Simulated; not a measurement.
# Polarisability and absorbance of two-dimensional VO2 (model structure), part 2 of 2

Wanted: the polarisability per area and the absorbance of a VO2 (model structure) sheet. The cell was made here by substitution or stacking, whether or not such a phase is known.

DFT, PBE+U, plane-wave PAW, default files, scalar-relativistic, independent-particle optical response without local fields.

So far: Starting point; Relaxation.

## 3. Ground state and bands

First the ground state: is it a metal or has it a gap?

This step: DFT, PBE+U, plane-wave PAW, default files, scalar-relativistic, ground state.

The cell differs from the one that the last finished run ended in (c 28.382 → 16.900 Å).

Contents of input.yaml:

```yaml
crystal:
  lattice:
    - [2.9199336667, -0.080128057, 0.0]
    - [-1.5293597606, 2.6489288151, 0.0]
    - [0.0, 0.0, 16.9]
  atoms:
    - { symbol: V, position: [0.3333333333, 0.6666666667, 0.5], spin: 2.0 }
    - { symbol: O, position: [-0.0184617946, -0.0092308973, 0.5563126801] }
    - { symbol: O, position: [0.6851284613, 0.3425642306, 0.4436873199] }
magnetization:
  spin_polarized: true
kpoints:
  mp_grid: { grid: [11, 11, 1] }
  band_path:
    path:
      - [0.0, 0.0, 0.0]
      - [0.34441125, -0.6888225, 0.0]
      - [0.65558875, -0.3111775, 0.0]
      - [0.5, 0.0, 0.0]
      - [0.0, 0.0, 0.0]
    npoints: 15
scf:
  occupations: { method: fermi_dirac, width: 0.05 }
  n_extra_bands: 8
hamiltonian:
  xc: pbe
  pseudopotentials: { kind: paw }
  hubbard: [{ species: V, l: d, u_eff: 3.25 }]
output:
  forces: true
  stress: true
  populations: true
  write_bands: true
```

Command:

```bash
$ dft run input.yaml --threads 4 --pin off --max-ram 8192MiB --backend cpu --events-out ev --progress --plain --runs-dir out
```

Numbers of over 12 decimals in the logs are rounded to 6 here.

Output:

```text
[...]
Crystal: 3 atoms, lattice volume = 128.645 Å³
Basis set: ecut = 420 eV, 2501 PW (Γ), exchange–correlation on 40×48×240 points (8 copies of the dense FFT grid, shifted against one another)
Bands: 21, of which v1, the nominal top of the filled ones, is band 13 counted from 1 (12 counted from 0)
Symmetry: 4 space group operations
[...]
k-points: 36 of 121
[...]
Starting moments: Σ|m| = 2 μB on 1 of 3 sites
[...]
SCF iter   1: F=—  HF=-4049.569535 eV  |F-HF|=—  |Δ(HF+E_count)|=         —  Δρ=7.76e-2 (↑7.76e-2 ↓5.45e-2)  dr2=2.01e1  dr2_m=9.41e-1  M=1.000 μB ∫|m|=1.225 μB  β_m=0.30  ethr=3.10e-3  ⟨swp⟩=7.7  Hψ=8756  notcnv=0  defer=8
[...]
SCF iter  15: F=—  HF=-4046.109302 eV  |F-HF|=—  |Δ(HF+E_count)|=   1.61e-3  Δρ=1.39e-3 (↑1.39e-3 ↓1.21e-3)  dr2=4.33e-5  dr2_m=1.99e-3  M=1.000 μB ∫|m|=1.291 μB  β_m=0.30  ethr=1.29e-7  ⟨swp⟩=2.3  Hψ=2403  notcnv=0  defer=189
[...]
spin-set hold released at iteration 15 (site moments' squared step at or under half its running peak, from the soft ceiling on): the magnetisation degrees of freedom join the quasi-Newton model from the next iteration; the mixer history was flushed
SCF iter  16: F=—  HF=-4046.110398 eV  |F-HF|=—  |Δ(HF+E_count)|=   1.10e-3  Δρ=1.13e-3 (↑1.12e-3 ↓1.13e-3)  dr2=6.86e-6  dr2_m=1.48e-3  M=1.000 μB ∫|m|=1.279 μB  β_m=0.48  ethr=1.29e-7  ⟨swp⟩=2.3  Hψ=2362  notcnv=0  defer=189
[...]
SCF iter  24: F=-4046.113012 eV  HF=-4046.113012 eV  |F-HF|=1.08e-9  |Δ(HF+E_count)|=   1.45e-8  Δρ=9.55e-7 (↑9.19e-7 ↓9.55e-7)  dr2=2.74e-9  dr2_m=6.46e-10  M=1.000 μB ∫|m|=1.210 μB  ethr=9.32e-11  ⟨swp⟩=2.4  Hψ=5468  notcnv=0
SCF 1 converged in 24 iterations: F = -4046.113012 eV  dr2 = 2.74e-9
[...]
Symmetry: 2 space group operations
k-points: 61 of 121
[...]
SCF iter   4: F=-4046.113012 eV  HF=-4046.113012 eV  |F-HF|=1.94e-9  |Δ(HF+E_count)|=   1.26e-6  Δρ=1.46e-6 (↑1.46e-6 ↓3.34e-7)  dr2=2.87e-9  dr2_m=6.96e-10  M=1.000 μB ∫|m|=1.210 μB  ethr=4.00e-10  ⟨swp⟩=1.0  Hψ=5612  notcnv=0
an SCF along what the orbitals of the run's state read of its open shells (or to have them read: on a GPU, or by another smearing), with 2 of the crystal's symmetry operations given up (61 k-points in place of 36), reached no lower state that the run goes on to. This is no proof of a minimum
NSCF: frozen V_eff on 61 k-points
SCF converged after 24 iterations
Magnetization: 1.0000 μB (13.0000 up, 12.0000 down)
Absolute magnetization: 1.2104 μB (∫|ρ↑−ρ↓|, with the PAW one-centre terms)
[...]
Per-site moments (μB) at R_I (Å): [(0.832718, 0.772600), (-0.046247, 0.772600), (-0.046247, 0.772600)]
Free energy (F): -4046.113012 eV
[...]
Internal energy: -4046.113012 eV  (E = F + TS)
E sigma→0 (E₀):  -4046.113012 eV
Entropy (-TS):   -0.000000 eV (-0.000 meV/atom)
Fermi energy:    -2.960088 eV
[...]
--- Forces (eV/Å), atoms counted from 1 ---
  atom   1  V      0.00000000    -0.00000000     0.00000000
  atom   2  O      0.00075142     0.00043384    -0.00055930
  atom   3  O     -0.00075142    -0.00043384     0.00055930
  max |Σ_I F_I| component: 0.00e0 eV/Å
--- Stress (GPa, compression-positive) ---
        0.008884      -0.004582       0.001670
       -0.004582       0.014175       0.000964
        0.001674       0.000967      -0.002457
  P = ⅓ Tr σ = 0.0069 GPa (0.069 kbar)
--- Band table (eV; the first three rows and the last of 72) ---
  k-point 0 ↑: bands = [... 9 lower, -4.9451, -4.5959, -4.4957, -4.4509, -2.4373, -1.2537, 1.3416, 1.4201, ... 4 higher]
  k-point 1 ↑: bands = [... 9 lower, -5.2835, -4.8340, -4.7582, -3.9533, -2.2761, -1.2645, 1.1541, 1.3233, ... 4 higher]
  k-point 2 ↑: bands = [... 9 lower, -6.1916, -5.3507, -4.4662, -3.6257, -2.0559, -1.2890, 0.6761, 1.2297, ... 4 higher]
  k-point 35 ↓: bands = [... 9 lower, -6.3310, -6.0471, -5.1676, -0.8225, -0.7996, -0.1383, 1.4941, 1.6032, ... 4 higher]
Occupation matrices written to <dir>
--- Löwdin populations: 3 sites ---
  site symbol       q [e]    m [muB]
     0      V     11.5180     1.1040
     1      O      6.6862    -0.0568
     2      O      6.6862    -0.0568
  spilling = 0.004379 (of n_electrons = 25.000000)
```

Wall time 18 s (4 threads of AMD EPYC 7R13 (Zen 3), shared host); peak memory 1 GiB.

This step gave:

- free energy: -4046.1130 eV
- Fermi energy: -2.960 eV
- gap by band count: 1.155 eV
- magnetization: 1.0000 μB
- absolute magnetization: 1.210 μB
- site moments: 0.8327, -0.04625, -0.04625 μB
- electrons: 25
- symmetry operations: 4
- gap on the path: 1.319 eV

There is a gap, 1.32 eV on the path, so no carriers' term is needed.

Both spins together. The electronic bands at the labelled points (eV, zero at the Fermi level; v1 is the highest filled band, c1 the lowest empty one):

```csv
point,v4,v3,v2,v1,c1,c2,c3,c4
Γ,-1.64,-1.60,-1.54,-1.49,0.52,1.29,1.71,1.94
0.47 of the way,-2.73,-1.40,-1.32,-0.92,1.35,1.39,2.00,2.13
X,-2.73,-2.65,-2.65,-1.40,1.37,1.64,2.00,2.37
0.47 of the way,-2.70,-2.10,-2.04,-1.59,1.00,1.46,1.73,2.31
A1,-2.73,-2.65,-2.65,-1.40,1.37,1.64,2.00,2.37
0.53 of the way,-3.07,-2.28,-2.27,-1.12,1.39,1.43,2.10,2.20
Y,-3.10,-2.16,-2.13,-1.15,1.29,1.42,2.14,2.16
0.53 of the way,-2.64,-1.59,-1.46,-0.86,1.39,1.77,2.11,2.32
Γ,-1.64,-1.60,-1.54,-1.49,0.52,1.29,1.71,1.94
```

## 4. Spectrum

The spectrum is a sum over vertical transitions between filled and empty bands at the fixed density, so many empty bands are needed.

This step: DFT, PBE+U, plane-wave PAW, default files, scalar-relativistic, independent-particle optical response without local fields.

input.yaml, the sections that differ from step 3:

```yaml
kpoints:
  mp_grid: { grid: [11, 11, 1] }
scf:
  occupations: { method: gaussian, width: 0.02 }
output:
  optics:
    e_range: [0, 10]
    de: 0.05
    sigma: 0.05
    nscf_kmesh: { grid: [20, 20, 1] }
    bands: { spectra_wanted_up_to: 10 }
# crystal, magnetization, hamiltonian: as in step 3
```

Output:

```text
[...]
Crystal: 3 atoms, lattice volume = 128.645 Å³
Basis set: ecut = 420 eV, 2501 PW (Γ)
Bands: 18, of which v1, the nominal top of the filled ones, is band 13 counted from 1 (12 counted from 0)
Symmetry: 4 space group operations
[...]
k-points: 36 of 121
[...]
Starting moments: Σ|m| = 2 μB on 1 of 3 sites
[...]
SCF iter   1: F=—  HF=-4049.562018 eV  |F-HF|=—  |Δ(HF+E_count)|=         —  Δρ=7.76e-2 (↑7.76e-2 ↓5.45e-2)  dr2=2.01e1  dr2_m=9.42e-1  M=1.000 μB ∫|m|=1.223 μB  β_m=0.30  ethr=3.10e-3  ⟨swp⟩=8.1  Hψ=7778  notcnv=0
[...]
SCF iter  29: F=-4046.113017 eV  HF=-4046.113017 eV  |F-HF|=1.82e-12  |Δ(HF+E_count)|=  5.00e-12  Δρ=7.41e-9 (↑7.41e-9 ↓7.14e-9)  dr2=2.21e-13  dr2_m=2.29e-14  M=1.000 μB ∫|m|=1.210 μB  ethr=1.00e-12  ⟨swp⟩=11.1  Hψ=5284  notcnv=0
SCF 1 converged in 29 iterations: F = -4046.113017 eV  dr2 = 2.21e-13
[...]
Symmetry: 2 space group operations
k-points: 61 of 121
[...]
SCF iter   4: F=-4046.113017 eV  HF=-4046.113017 eV  |F-HF|=2.58e-10  |Δ(HF+E_count)|=   1.25e-6  Δρ=7.66e-7 (↑5.24e-7 ↓7.66e-7)  dr2=2.86e-10  dr2_m=3.94e-10  M=1.000 μB ∫|m|=1.210 μB  ethr=4.00e-10  ⟨swp⟩=1.0  Hψ=4880  notcnv=0
[...]
WARN: output.optics: on 8 of the rows wanted, those up to 10.000 eV, the energy-loss function is not bounded in the bands left out, and is left empty along some axis. In full: what the bands over the 24 summed would add to eps1, eps2 and the energy-loss function is held between a lower and an upper bound (25 Lanczos steps). eps1, eps2 and their loss function (loss_summed_bands) are given on every row as the summed ba [...]
SCF converged after 29 iterations
Magnetization: 1.0000 μB (13.0000 up, 12.0000 down)
Absolute magnetization: 1.2104 μB (∫|ρ↑−ρ↓|, with the PAW one-centre terms)
[...]
Per-site moments (μB) at R_I (Å): [(0.832716, 0.772600), (-0.046244, 0.772600), (-0.046244, 0.772600)]
Free energy (F): -4046.113017 eV
[...]
Internal energy: -4046.113017 eV  (E = F + TS)
E sigma→0 (E₀):  -4046.113017 eV
Fermi energy:    -3.014510 eV
[...]
--- Band table (eV; the first three rows and the last of 72) ---
  k-point 0 ↑: bands = [... 9 lower, -4.9449, -4.5957, -4.4955, -4.4507, -2.4371, -1.2535, 1.3417, 1.4202, ... 1 higher]
  k-point 1 ↑: bands = [... 9 lower, -5.2833, -4.8339, -4.7580, -3.9531, -2.2759, -1.2644, 1.1542, 1.3234, ... 1 higher]
  k-point 2 ↑: bands = [... 9 lower, -6.1915, -5.3505, -4.4661, -3.6256, -2.0557, -1.2889, 0.6763, 1.2299, ... 1 higher]
  k-point 35 ↓: bands = [... 9 lower, -6.3309, -6.0470, -5.1675, -0.8224, -0.7995, -0.1382, 1.4943, 1.6034, ... 1 higher]
Occupation matrices written to <dir>
```

It took 85 s on 4 threads; peak memory 1.8 GiB.

This step gave:

- site moments: 0.8327, -0.04624, -0.04624 μB
- static polarisability along x: 2.867 Å
- onset (0.5 % absorbance, or the direct gap if higher): 1.572 eV
- strongest absorbance peak: 6.214 eV
- peak absorbance: 16.31 %
- least direct gap on the mesh: 1.572 eV
- bands summed: 24
- spectra valid up to: 12.31 eV
- program's estimate of the k-sum error in Im epsilon: 0.07 %
- electrons in the f-sum: 8.724

The absorbance of the free sheet has structure finer than the step of the table below, so its rows give means over 0.25 eV, whole bins alone (the curve runs from 0 to 9.4 eV). Peaks (eV: height): E ∥ x 2.300: 4.58, 3.800: 7.23, 4.350: 10.4, 4.900: 14.8, 5.600: 14.3, 6.200: 16.2, 6.950: 13.8; E ∥ y 2.500: 3.37, 3.850: 5.27, 4.850: 14.8, 5.350: 14.0, 6.250: 14.4, 6.750: 11.9.

Absorbance of the free sheet against photon energy; means over each step:

```csv
photon energy (eV),E ∥ x (%),E ∥ y (%)
1.25,0,0
1.50,0.631,0.268
1.75,1.76,0.707
2.00,0.904,0.494
2.25,3.26,2.13
2.50,3.55,2.81
2.75,1.90,1.56
3.00,2.20,1.67
3.25,3.00,2.29
3.50,4.63,3.17
3.75,6.67,4.49
4.00,5.55,3.90
4.25,7.86,5.16
4.50,8.34,6.11
4.75,9.01,9.64
5.00,11.4,10.9
5.25,10.4,11.2
5.50,12.7,12.1
5.75,12.1,11.2
6.00,12.3,12.1
6.25,14.9,13.6
6.50,11.6,10.8
6.75,12.6,11.4
7.00,12.0,10.7
7.25,9.13,9.32
7.50,7.35,8.20
7.75,6.21,6.41
8.00,5.48,6.27
8.25,4.15,4.68
8.50,3.64,3.88
8.75,4.15,4.52
9.00,4.36,4.66
9.25,4.73,4.42
```

The Im polarisability per area has structure finer than the step of the table below, so its rows give means over 0.25 eV, whole bins alone (the curve runs from 0 to 9.4 eV). Peaks (eV: height): E ∥ x 2.300: 3.28, 3.800: 3.23, 4.350: 4.20, 4.900: 5.61, 5.600: 4.72, 6.200: 4.96, 6.950: 3.66; E ∥ y 2.500: 2.19, 3.850: 2.27, 4.850: 5.66, 5.350: 4.83, 6.250: 4.26.

Table of Im polarisability per area by photon energy; means over each step:

```csv
photon energy (eV),E ∥ x (Å),E ∥ y (Å)
1.25,0,0
1.50,0.635,0.267
1.75,1.62,0.647
2.00,0.720,0.388
2.25,2.34,1.51
2.50,2.33,1.82
2.75,1.11,0.905
3.00,1.17,0.889
3.25,1.49,1.13
3.50,2.18,1.47
3.75,3.00,1.97
4.00,2.31,1.60
4.25,3.16,2.02
4.50,3.20,2.28
4.75,3.32,3.59
5.00,4.10,3.90
5.25,3.49,3.81
5.50,4.16,3.96
5.75,3.77,3.46
6.00,3.68,3.61
6.25,4.44,3.97
6.50,3.18,2.94
6.75,3.36,3.01
7.00,3.09,2.70
7.25,2.18,2.24
7.50,1.67,1.88
7.75,1.35,1.39
8.00,1.14,1.32
8.25,0.828,0.938
8.50,0.700,0.748
8.75,0.779,0.851
9.00,0.797,0.854
9.25,0.846,0.787
```

Re polarisability per area against photon energy:

```csv
photon energy (eV),E ∥ x (Å),E ∥ y (Å)
0.0,2.87,2.38
0.5,2.93,2.42
1.0,3.17,2.57
1.5,4.59,3.26
2.0,3.31,3.10
2.5,2.23,2.21
3.0,3.09,2.59
3.5,3.87,2.78
4.0,2.39,2.45
4.5,1.35,2.65
5.0,0.728,1.05
5.5,1.12,0.568
6.0,0.611,0.522
6.5,-1.12,-1.00
7.0,-2.38,-1.44
7.5,-1.80,-1.32
8.0,-1.34,-1.24
8.5,-1.11,-0.988
9.0,-0.957,-0.915
```

## 5. What came out

| Property | Result |
| --- | --- |
| gap on the path | 1.32 eV |
| static polarisability along x | 2.87 Å |
| onset (0.5 % absorbance, or the direct gap if higher) | 1.57 eV |
| strongest absorbance peak | 6.21 eV |
| peak absorbance | 16.3 % |

At this level (PBE+U, independent particles) the VO2 sheet has a static in-plane polarisability of 2.87 Å and absorbs 4.3 % of green light at normal incidence (E ∥ x). Lines 0.05 eV wide carry a tail of absorption under the direct gap, past the threshold already at 1.52 eV. In the base run the highest peak of the absorbance is 16.3 % of normally incident light, at 6.21 eV (E ∥ x, up to 9 eV). Excitons and phonon-assisted transitions are missing, and so are local fields. In the base run ε includes the program's bounded estimate of what the bands above those summed add. The magnetic state comes from one start and need not be the lowest. In the base run the cell is 16.9 Å high, and the in-plane polarisability is (ε − 1) times that height over 4π; a run in another cell uses its own height.

[Logs are printed without paths, hosts, clocks, repeated set-up lines and the standing remarks that a program may print on its own settings, such as how far it seeks lower states.]

[Hosts, paths, dates, database ids (printed as entryN), source tags and the programs' standing remarks are cut or masked in the printed files.]
